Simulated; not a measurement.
Computed results, one entry a study.

```xyz
1
Lattice="0.000 2.022 2.022 2.022 0.000 2.022 2.022 2.022 0.000" Properties=species:S:1:pos:R:3 pbc="T T T" subject="Al (Fm-3m): phonon-mediated transition temperature" method="DFT PBE, scalar-relativistic, plane waves, PAW" program="unnamed code" settings_of_one_run="cutoff 420 eV, 18×18×18 k-mesh, Methfessel-Paxton occupations, smearing width 0.2 eV, 24×24×24 scattering mesh, 6×6×6 q-mesh" cost="3 runs, 50 s in all on 1 × NVIDIA GB200 with 16 threads of Arm Neoverse V2, shared host (the runs of this entry)" notes="By the run’s own test λ is not converged in the fine mesh: it moves by 10 % between the two finest. The run’s transport test calls it not converged in the mesh; ρ(300 K) moves by 7 % in the component that moves most. μ* is a typed number, phonons are harmonic, and spin fluctuations are left out; at μ* = 0.13 McMillan’s formula turns 1 % in λ into about 6.4 % in Tc." meshes="q 6×6×6, k 18×18×18, scattering 24×24×24" coupling_constant_lambda="0.440" log_mean_phonon_energy_omega_log="24.2 meV" allen_dynes_tc_at_mu_star_0p1="1.98 K" allen_dynes_tc_at_mu_star_0p13="1.02 K" anisotropic_eliashberg_tc_at_mu_star_0p1="1.87 K" anisotropic_eliashberg_tc_at_mu_star_0p13="0.946 K"
Al    0.000    0.000    0.000
```

[Logs are printed without paths, hosts, clocks, repeated set-up lines and the standing remarks that a program may print on its own settings, such as how far it seeks lower states.]

[Hosts, paths, dates, database ids (printed as entryN), source tags and the programs' standing remarks are cut or masked in the printed files.]
